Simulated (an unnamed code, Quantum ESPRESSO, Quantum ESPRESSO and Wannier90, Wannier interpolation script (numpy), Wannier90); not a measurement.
# Spin Hall response of MgPd

Wanted: a Wannier model of MgPd with spin–orbit coupling and its spin Hall conductivity.

Method: PBE, plane waves, spinors with spin–orbit coupling; Wannier interpolation, in Quantum ESPRESSO and Wannier90.

In doubt: a PseudoDojo file used here is known to give poor structures and forces, which bears on pressures, cells, forces and phonons.

### 1. The starting structure

It takes space group Pm-3m (No. 221, cubic). Conventional cell: a = 3.160 Å, b = 3.160 Å, c = 3.160 Å, α = 90.00°, β = 90.00°, γ = 90.00°. Nearest to Mg lie 8 Pd at 2.74 Å. Nearest to Pd lie 8 Mg at 2.74 Å. Farther neighbours are not listed.

The cell is taken from the Crystallography Open Database. 

### 2. SCF on spinors

A spin Hall current needs spin–orbit coupling here, so the states are spinors from the start. The run fixes the density and the energy scale for the windows of the Wannier step.

scf.in reads:

```
&control
  calculation = 'scf', prefix = 'w', outdir = './tmp', pseudo_dir = './pseudo'
/
&system
  ibrav = 0, nat = 2, ntyp = 2
  ecutwfc = 71
  occupations = 'smearing', smearing = 'fd', degauss = 0.003675
  nbnd = 45
  noncolin = .true., lspinorb = .true.
/
&electrons
  conv_thr = 1e-09, mixing_beta = 0.4, mixing_mode = 'plain', electron_maxstep = 100
/
CELL_PARAMETERS angstrom
 3.16000000 0.00000000 0.00000000
 0.00000000 3.16000000 0.00000000
 0.00000000 0.00000000 3.16000000
ATOMIC_SPECIES
 Mg 1.0 Mg.upf
 Pd 1.0 Pd.upf
ATOMIC_POSITIONS crystal
 Mg 0.00000000 0.00000000 0.00000000
 Pd 0.50000000 0.50000000 0.50000000
K_POINTS automatic
 7 7 7 0 0 0
```

The run is started by

```console
OMP_NUM_THREADS=1 mpirun -n 4 pw.x -nk 4 -in scf.in > scf.out
```

The program printed:

```text
[excerpt: banner, timings and solver notes left out]
Program PWSCF v.7.5 starts
     bravais-lattice index     =            0
     lattice parameter (alat)  =       5.9715  a.u.
     unit-cell volume          =     212.9403 (a.u.)^3
     number of atoms/cell      =            2
     number of atomic types    =            2
     number of electrons       =        28.00
     number of Kohn-Sham states=           45
     kinetic-energy cutoff     =      71.0000  Ry
     charge density cutoff     =     284.0000  Ry
     scf convergence threshold =      1.0E-09
     mixing beta               =       0.4000
     number of iterations used =            8  plain     mixing
     Exchange-correlation= PBE
                           (   1   4   3   4   0   0   0)
     Non magnetic calculation with spin-orbit
     celldm(1)=   5.971535  celldm(2)=   0.000000  celldm(3)=   0.000000
     celldm(4)=   0.000000  celldm(5)=   0.000000  celldm(6)=   0.000000
     crystal axes: (cart. coord. in units of alat)
               a(1) = (   1.000000   0.000000   0.000000 )
               a(2) = (   0.000000   1.000000   0.000000 )
               a(3) = (   0.000000   0.000000   1.000000 )
     reciprocal axes: (cart. coord. in units 2 pi/alat)
               b(1) = (  1.000000  0.000000  0.000000 )
               b(2) = (  0.000000  1.000000  0.000000 )
               b(3) = (  0.000000  0.000000  1.000000 )
     PseudoPot. # 1 for Mg read from file:
     ./pseudo/Mg.upf
     Pseudo is Norm-conserving, Zval = 10.0
     Generated using ONCVPSP code by D. R. Hamann
     PseudoPot. # 2 for Pd read from file:
     ./pseudo/Pd.upf
     Pseudo is Norm-conserving + core correction, Zval = 18.0
     Generated using ONCVPSP code by D. R. Hamann
     atomic species   valence    mass     pseudopotential
     Mg               10.00     1.00000     Mg( 1.00)
     Pd               18.00     1.00000     Pd( 1.00)
     48 Sym. Ops., with inversion, found
   Cartesian axes
     site n.     atom                  positions (alat units)
         1        Mg     tau(   1) = (   0.0000000   0.0000000   0.0000000  )
         2        Pd     tau(   2) = (   0.5000000   0.5000000   0.5000000  )
     number of k points=    20  Fermi-Dirac smearing, width (Ry)=  0.0037
                       cart. coord. in units 2pi/alat
        k(    1) = (   0.0000000   0.0000000   0.0000000), wk =   0.0029155
        k(    2) = (   0.0000000   0.0000000   0.1428571), wk =   0.0174927
[... cut ...]
    30.6922  30.6922  32.1271  32.1460  32.1529
          k = 0.2857 0.2857 0.4286 (  2152 PWs)   bands (ev):
   -70.7241 -70.7241 -61.4585 -61.4585 -39.5825 -39.5825 -35.1309 -35.1309
   -35.1179 -35.1179 -28.4344 -28.4344 -28.1492 -28.1492 -28.1444 -28.1444
     9.2923   9.2923   9.8984   9.8984  10.1661  10.1661  11.0649  11.0649
    11.3808  11.3808  13.0455  13.0455  15.3173  15.3173  19.2698  19.2698
    20.5755  20.5755  21.6636  21.6636  22.2874  22.2874  25.4402  25.4402
    28.4755  28.4755  33.1184  33.1184  34.5344
          k = 0.2857 0.4286 0.4286 (  2165 PWs)   bands (ev):
   -70.7232 -70.7232 -61.4581 -61.4581 -39.5859 -39.5859 -35.1358 -35.1358
   -35.1226 -35.1226 -28.4366 -28.4366 -28.1515 -28.1515 -28.1465 -28.1465
     9.2260   9.2260   9.7893   9.7893   9.9778   9.9778  11.2521  11.2521
    12.0919  12.0919  14.2077  14.2077  15.8470  15.8470  17.5314  17.5314
    19.8516  19.8516  21.5797  21.5797  23.1447  23.1447  23.4427  23.4427
    25.9069  25.9069  34.9258  34.9258  36.4313
          k = 0.4286 0.4286 0.4286 (  2179 PWs)   bands (ev):
   -70.7224 -70.7224 -61.4578 -61.4578 -39.5891 -39.5891 -35.1338 -35.1338
   -35.1337 -35.1337 -28.4390 -28.4390 -28.1517 -28.1517 -28.1512 -28.1512
     9.3698   9.3698   9.4618   9.4618   9.6482   9.6482  12.1179  12.1179
    12.1484  12.1484  15.5168  15.5168  17.1090  17.1090  17.3307  17.3307
    19.8124  19.8124  21.1403  21.1403  21.1766  21.1766  21.6194  21.6194
    23.2839  23.2839  38.4812  38.4824  38.4858
     the Fermi energy is    13.8946 ev
!    total energy              =    -389.84452439 Ry
     estimated scf accuracy    <          7.3E-10 Ry
     smearing contrib. (-TS)   =      -0.00062425 Ry
     internal energy E=F+TS    =    -389.84390014 Ry
     The total energy is F=E-TS. E is the sum of the following terms:
     one-electron contribution =    -180.46287381 Ry
     hartree contribution      =      98.75923496 Ry
     xc contribution           =     -58.33661918 Ry
     ewald contribution        =    -249.80364211 Ry
     convergence has been achieved in   9 iterations
     XML data file, charge density, pseudopotentials, collected wavefunctions
     Called by init_run:
     Called by electrons:
     Called by c_bands:
     Called by *egterg:
     Called by h_psi:
                                        0.00s GPU  (     158 calls)
     General routines
     Parallel routines
=------------------------------------------------------------------------------=
   JOB DONE.
=------------------------------------------------------------------------------=
=------------------------------------------------------------------------------=
   JOB DONE.
=------------------------------------------------------------------------------=
```

Run time: 15 s. Hardware: 4 MPI ranks of Intel Xeon Platinum 8259CL at 2.50GHz (Skylake/Cascade Lake), shared host; 57 s of CPU time.

This step gave:

```
Fermi energy : 13.89 eV
```

The run, held to time reversal, converged; its Fermi energy lies at 13.89 eV on this program's zero.

### 3. States along a path

A path that lies mostly off the mesh serves as the test of the interpolation.

bands.in reads:

```
&control
  calculation = 'bands', prefix = 'w', outdir = './tmp', pseudo_dir = './pseudo', verbosity = 'low'
/
&system
  ibrav = 0, nat = 2, ntyp = 2
  ecutwfc = 71
  occupations = 'smearing', smearing = 'fd', degauss = 0.003675
  nbnd = 45
  noncolin = .true., lspinorb = .true.
/
&electrons
  conv_thr = 1e-09, mixing_beta = 0.4, mixing_mode = 'plain', electron_maxstep = 100, diago_full_acc = .true.
/
CELL_PARAMETERS angstrom
 3.16000000 0.00000000 0.00000000
 0.00000000 3.16000000 0.00000000
 0.00000000 0.00000000 3.16000000
ATOMIC_SPECIES
 Mg 1.0 Mg.upf
 Pd 1.0 Pd.upf
ATOMIC_POSITIONS crystal
 Mg 0.00000000 0.00000000 0.00000000
 Pd 0.50000000 0.50000000 0.50000000
K_POINTS crystal_b
6
 0.00000000 0.00000000 0.00000000 10
 0.00000000 0.50000000 0.00000000 10
 0.50000000 0.50000000 0.00000000 10
 0.00000000 0.00000000 0.00000000 10
 0.50000000 0.50000000 0.50000000 10
 0.00000000 0.50000000 0.00000000 10
```

The run is started by

```console
OMP_NUM_THREADS=1 mpirun -n 4 pw.x -nk 4 -in bands.in > bands.out
```

The program printed:

```text
[excerpt: banner, timings and solver notes left out]
[banner, memory and clock lines left out]
     bravais-lattice index     =            0
     lattice parameter (alat)  =       5.9715  a.u.
     unit-cell volume          =     212.9403 (a.u.)^3
     number of atoms/cell      =            2
     number of atomic types    =            2
     number of electrons       =        28.00
     number of Kohn-Sham states=           45
     kinetic-energy cutoff     =      71.0000  Ry
     charge density cutoff     =     284.0000  Ry
     Exchange-correlation= PBE
[...]
k = 0.0000 0.5000 0.0000 (  2104 PWs)   bands (ev):
   -70.7265 -70.7265 -61.4600 -61.4600 -39.5704 -39.5704 -35.1260 -35.1260
   -35.0876 -35.0876 -28.4280 -28.4280 -28.1471 -28.1471 -28.1319 -28.1319
     8.6874   8.6874   9.9470   9.9470  10.2223  10.2223  10.7362  10.7362
    10.9240  10.9240  11.7345  11.7345  13.3874  13.3874  22.2524  22.2524
    23.9872  23.9872  24.2680  24.2680  26.7915  26.7915  26.8709  26.8709
    27.6598  27.6598  28.8947  28.8947  30.4403
     XML data file, pseudopotentials, collected wavefunctions
                                        0.00s GPU  (     384 calls)
                                        0.00s GPU  (     384 calls)
```

Wall time 22 s (4 MPI ranks).

### 4. States on the Wannier mesh

This interface needs every point of a uniform mesh, without symmetry, and many empty states for the outer window.

nscf.in reads:

```
&control
  calculation = 'nscf', prefix = 'w', outdir = './tmp', pseudo_dir = './pseudo', verbosity = 'low'
/
&system
  ibrav = 0, nat = 2, ntyp = 2
  ecutwfc = 71
  occupations = 'smearing', smearing = 'fd', degauss = 0.003675
  nbnd = 70
  noncolin = .true., lspinorb = .true.
  nosym = .true., noinv = .true.
/
&electrons
  conv_thr = 1e-09, mixing_beta = 0.4, mixing_mode = 'plain', electron_maxstep = 100, diago_full_acc = .true.
/
CELL_PARAMETERS angstrom
 3.16000000 0.00000000 0.00000000
 0.00000000 3.16000000 0.00000000
 0.00000000 0.00000000 3.16000000
ATOMIC_SPECIES
 Mg 1.0 Mg.upf
 Pd 1.0 Pd.upf
ATOMIC_POSITIONS crystal
 Mg 0.00000000 0.00000000 0.00000000
 Pd 0.50000000 0.50000000 0.50000000
K_POINTS crystal
64
 0.0000000000 0.0000000000 0.0000000000 0.01562500
 0.0000000000 0.0000000000 0.2500000000 0.01562500
 0.0000000000 0.0000000000 0.5000000000 0.01562500
 ... (the rest of the uniform mesh)
```

The run is started by

```console
OMP_NUM_THREADS=1 mpirun -n 4 pw.x -nk 4 -in nscf.in > nscf.out
```

The program printed:

```text
[excerpt: banner, timings and solver notes left out]
[banner, memory and clock lines left out]
     bravais-lattice index     =            0
     lattice parameter (alat)  =       5.9715  a.u.
     unit-cell volume          =     212.9403 (a.u.)^3
     number of atoms/cell      =            2
     number of atomic types    =            2
     number of electrons       =        28.00
     number of Kohn-Sham states=           70
     kinetic-energy cutoff     =      71.0000  Ry
     charge density cutoff     =     284.0000  Ry
[...]
19.6675  19.6675  24.8111  24.8111  24.9320  24.9320  26.1194  26.1194
    30.8196  30.8196  30.8553  30.8553  32.5089  32.5089  35.9960  35.9960
    36.0582  36.0582  37.1519  37.1519  37.1800  37.1800  40.7566  40.7566
    41.0161  41.0161  43.3326  43.3326  45.5643  45.5643  46.7964  46.7964
    46.8545  46.8545  49.9206  49.9206  50.0030  50.0030
     the Fermi energy is    13.5761 ev
     (compare with:    13.8946 eV, computed in scf)
     XML data file, pseudopotentials, collected wavefunctions
                                        0.00s GPU  (     615 calls)
                                        0.00s GPU  (     615 calls)
```

Run time: 50 s. Hardware: 4 MPI ranks; 3.3 min of CPU time.

### 5. The interface to Wannier90

Overlaps between neighbouring points give spreads and the position operator; the spin matrices serve the spin current.

pw2wan.in reads:

```
&inputpp
  outdir = './tmp', prefix = 'w', seedname = 'w'
  write_mmn = .true., write_amn = .true., write_spn = .true., spn_formatted = .true.
/
```

The run is started by

```console
OMP_NUM_THREADS=1 mpirun -n 4 pw2wannier90.x -in pw2wan.in > pw2wannier90.out
```

The program printed:

```text
[excerpt: banner, timings and solver notes left out]
[banner, memory and clock lines left out]
     Reading nscf_save data
     ./tmp/w.save/
     IMPORTANT: XC functional enforced from input :
     Exchange-correlation= PBE
                           (   1   4   3   4   0   0   0)
     Any further DFT definition will be discarded
     Please, verify this is what you really want
     Reading collected, re-writing distributed wavefunctions
      Spin CASE ( non-collinear )
  Wannier mode is: standalone
  -----------------
  *** Reading nnkp
  -----------------
[...]
0.000000    0.000000    0.000000  1  1  1    1.000000
[... cut ...]
  *** Compute  A projections
  Number of local k points =       64
  AMN calculated
  ---------------
  *** Compute  M
  ---------------
  Number of local k points =       64
  MMN calculated
  ------------------
  *** Compute  Spin
  ------------------
  Number of local k points =       64
  SPIN calculated
  *** Orbital terms are not computed
  *** SHC terms are not computed
  ----------------
  *** Write bands
  ----------------
  *** Plot info is not printed
  *** Parity info is not printed
  ------------
  *** Stop pp
  ------------
     Internal routines:
     Internal routines:
```

Run time: 17 s. Hardware: 4 MPI ranks; 66 s of CPU time.

### 6. A variant

This run tests a mistake that is easy to make.

w.win reads:

```
num_wann = 24
num_bands = 54
exclude_bands = 1-16
dis_win_max = 45.9
dis_froz_max = 16.89
dis_num_iter = 200
dis_conv_tol = 1e-7
dis_mix_ratio = 0.8
num_iter = 200
conv_tol = 1e-6
conv_window = 4
num_print_cycles = 50
guiding_centres = true
spinors = true
spn_formatted = true
write_u_matrices = true
begin projections
f=0.000000,0.000000,0.000000:s;p
f=0.500000,0.500000,0.500000:s;p;d
end projections
begin unit_cell_cart
ang
 3.16000000 0.00000000 0.00000000
 0.00000000 3.16000000 0.00000000
 0.00000000 0.00000000 3.16000000
end unit_cell_cart
begin atoms_frac
Mg 0.00000000 0.00000000 0.00000000
Pd 0.50000000 0.50000000 0.50000000
end atoms_frac
mp_grid = 4 4 4
begin kpoints
 0.0000000000 0.0000000000 0.0000000000
 0.0000000000 0.0000000000 0.2500000000
 0.0000000000 0.0000000000 0.5000000000
 ... (the rest of the uniform mesh)
end kpoints
```

The run is started by

```console
OMP_NUM_THREADS=1 wannier90.x w > wannier90_bad.out
```

The program printed:

```text
[excerpt: banners, tables of k-points and intermediate centres left out]
                                    SYSTEM
                                    ------
                              Lattice Vectors (Ang)
                    a_1     3.160000   0.000000   0.000000
                    a_2     0.000000   3.160000   0.000000
                    a_3     0.000000   0.000000   3.160000
                   Unit Cell Volume:      31.55450  (Ang^3)
                        Reciprocal-Space Vectors (Ang^-1)
                    b_1     1.988350   0.000000   0.000000
                    b_2     0.000000   1.988350   0.000000
                    b_3     0.000000   0.000000   1.988350
 *----------------------------------------------------------------------------*
 |   Site       Fractional Coordinate          Cartesian Coordinate (Ang)     |
 +----------------------------------------------------------------------------+
 | mg   1   0.00000   0.00000   0.00000   |    0.00000   0.00000   0.00000    |
 | pd   1   0.50000   0.50000   0.50000   |    1.58000   1.58000   1.58000    |
 *----------------------------------------------------------------------------*
                                ------------
                                K-POINT GRID
[... cut ...]
 *----------------------------------------------------------------------------*
 *------------------------------- DISENTANGLE --------------------------------*
 |  Using band disentanglement                :                 T             |
 |  Total number of iterations                :               200             |
 |  Mixing ratio                              :             0.800             |
 |  Convergence tolerence                     :         1.000E-07             |
 |  Convergence window                        :                 3             |
 *----------------------------------------------------------------------------*
 *---------------------------------- K-MESH ----------------------------------*
 +----------------------------------------------------------------------------+
 |                    Distance to Nearest-Neighbour Shells                    |
 |                    ------------------------------------                    |
 |          Shell             Distance (Ang^-1)          Multiplicity         |
 |          -----             -----------------          ------------         |
 +----------------------------------------------------------------------------+
 | The b-vectors are chosen automatically                                     |
 | The following shells are used:                       1                     |
 +----------------------------------------------------------------------------+
 |                        Shell   # Nearest-Neighbours                        |
 |                        -----   --------------------                        |
 |                          1               6                                 |
 +----------------------------------------------------------------------------+
 | Completeness relation is fully satisfied [Eq. (B1), PRB 56, 12847 (1997)]  |
 +----------------------------------------------------------------------------+
 |                  b_k Vectors (Ang^-1) and Weights (Ang^2)                  |
 |                  ----------------------------------------                  |
 |            No.         b_k(x)      b_k(y)      b_k(z)        w_b           |
 |            ---        --------------------------------     --------        |
 +----------------------------------------------------------------------------+
 |                           b_k Directions (Ang^-1)                          |
 |                           -----------------------                          |
 |            No.           x           y           z                         |
 |            ---        --------------------------------                     |
 +----------------------------------------------------------------------------+
 Starting a new Wannier90 calculation ...
 Reading overlaps from w.mmn
 Reading projections from w.amn
 Exiting.......
 w.amn has too many projections to be used without selecting a subset
 (rank: 0)
```

The input was rejected at the start.

The program's message: “w.amn has too many projections to be used without selecting a subset”

The fault put into the input: num_wann against the projections.

The number of functions must equal the number of projections that were written, unless a subset of them is selected.

(Continued in part 2 of 3.)

[Logs and program files are shortened in this print: banners, set-up blocks, solver, clock and traceback lines can be left out without a mark of their own.]

[Logs are printed without paths, hosts, clocks, repeated set-up lines and the standing remarks that a program may print on its own settings, such as how far it seeks lower states.]

[Hosts, paths, dates, database ids (printed as entryN), source tags and the programs' standing remarks are cut or masked in the printed files.]

[Where a cell is said to come from a database of computed structures, the database is the Materials Project.]

[Lattice constants of own cells that a recipe calls measured were typed without a cited source.]
